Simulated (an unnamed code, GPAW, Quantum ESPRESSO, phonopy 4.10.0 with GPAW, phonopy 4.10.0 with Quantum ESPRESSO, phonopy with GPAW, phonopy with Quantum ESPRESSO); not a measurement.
## Li2O (Fm-3m): converging finite-displacement phonons

Aim: how the phonons of Li2O (Fm-3m) from displaced cells move with one setting.

Method: DFT PBE, scalar-relativistic, plane waves, JTH PAW pseudopotentials (first level), in Quantum ESPRESSO 7.5.

## (1) Starting point

It takes space group Fm-3m (No. 225, cubic). Conventional cell: a = 4.610 Å, b = 4.610 Å, c = 4.610 Å, α = 90.00°, β = 90.00°, γ = 90.00°. Li has 4 O at 2.00 Å nearest. Nearest to O lie 8 Li at 2.00 Å. Farther neighbours and most contacts between anions are not listed.

## (2) A probe with smearing

A cheap run with smearing and empty bands tells whether the crystal has a gap, which sets the smearing width and the k meshes later on.

This step: DFT PBE, scalar-relativistic, plane waves, PAW; PAW set soft_1 (unnamed code).

input.yaml reads:

```yaml
crystal:
  lattice:
    - [-2.305, 0.0, 2.305]
    - [0.0, 2.305, 2.305]
    - [-2.305, 2.305, 0.0]
  atoms:
    - { symbol: Li, position: [0.75, 0.75, 0.75] }
    - { symbol: Li, position: [0.25, 0.25, 0.25] }
    - { symbol: O, position: [0.0, 0.0, 0.0] }
kpoints:
  mp_grid: { grid: [6, 6, 6] }
hamiltonian:
  xc: pbe
  pseudopotentials: { kind: paw, paw: { folder: soft_1 } }
scf:
  occupations: { method: gaussian, width: 0.1 }
output:
  forces: true
  stress: true
  eigenvalues: true
```

Run with:

```
> dft run input.yaml --threads 2 --pin off --max-ram 5120MiB --backend cpu --events-out ev --progress --plain --runs-dir out
```

Planned after this: relaxing the cell, Quantum ESPRESSO PBE; displaced cells, Quantum ESPRESSO PBE (own cell); from forces to phonons, Quantum ESPRESSO PBE (own cell); displaced cells, basis dzp; displaced cells, basis sz(dzp); from forces to phonons, basis sz(dzp); side by side: Quantum ESPRESSO PBE JTH PAW 50 (own cell) and GPAW PBE sz(dzp); forces on displaced atoms, basis szp(dzp); force constants by phonopy, basis szp(dzp); the two compared: Quantum ESPRESSO PBE JTH PAW 50 (own cell) and GPAW PBE szp(dzp); forces on displaced atoms, basis dz(dzp); force constants by phonopy, basis dz(dzp); the two compared: Quantum ESPRESSO PBE JTH PAW 50 (own cell) and GPAW PBE dz(dzp); all levels side by side. Settings of the main run: X PBE, P JTH PAW, cutoff 50 Ry, smearing width 0.002 Ry, 8×8×8 k-mesh, own relaxed cell on, 1×1×1 supercell, displacement 0.02 Å, n displaced cells 2.

**Question.** What will these runs give for the highest and lowest optical mode, Quantum ESPRESSO PBE JTH PAW 50 (own cell); and highest optical zone-centre mode (first level)?

No other member holds the modes within 5 cm⁻¹ of GPAW PBE sz(dzp); the nearest moves one by 36.1 cm⁻¹, so the series doesn't show convergence. Against the plane-wave reference GPAW PBE sz(dzp) misses by 16 % of its highest frequency (root mean square), an offset that the series doesn't resolve (program, basis, potentials); GPAW PBE szp(dzp) comes nearer, at 8.2 %. With Quantum ESPRESSO PBE the optical modes of Li2O at the zone centre run from 431 to 522 cm⁻¹, so it is stable at Γ. Without the LO-TO term the highest polar mode is the transverse one.

| Quantity | Value |
| --- | --- |
| highest and lowest optical mode, Quantum ESPRESSO PBE JTH PAW 50 (own cell) | 522 and 431 cm⁻¹ |
| highest and lowest optical mode, GPAW PBE sz(dzp) | 643 and 435 cm⁻¹ |
| highest and lowest optical mode, GPAW PBE szp(dzp) | 565 and 473 cm⁻¹ |
| highest and lowest optical mode, GPAW PBE dz(dzp) | 606 and 454 cm⁻¹ |
| highest optical zone-centre mode (no LO-TO term) (first level) | 522.1 cm⁻¹ |

No row of the table has an imaginary mode at the zone centre; other wavevectors were not solved. All members share one cell. These are harmonic frequencies at zero temperature: anharmonic shifts and linewidths and thermal expansion are left out.

Wall times in the study that this comes from, which may hold more runs than are used here (PBE, Li2O, 3 atoms), on shared hosts:

| program | run | k-mesh | cutoff | basis | supercell | hardware | wall time |
| --- | --- | --- | --- | --- | --- | --- | --- |
| unnamed code | SCF | 6×6×6 | 420 eV | – | – | 2 threads of Arm Neoverse V1 | 0.91 s |

[Host names and launcher messages were left out of these logs when they were recorded.]

[Logs are printed without paths, hosts, clocks, repeated set-up lines and the standing remarks that a program may print on its own settings, such as how far it seeks lower states.]

[Hosts, paths, dates, database ids (printed as entryN), source tags and the programs' standing remarks are cut or masked in the printed files.]
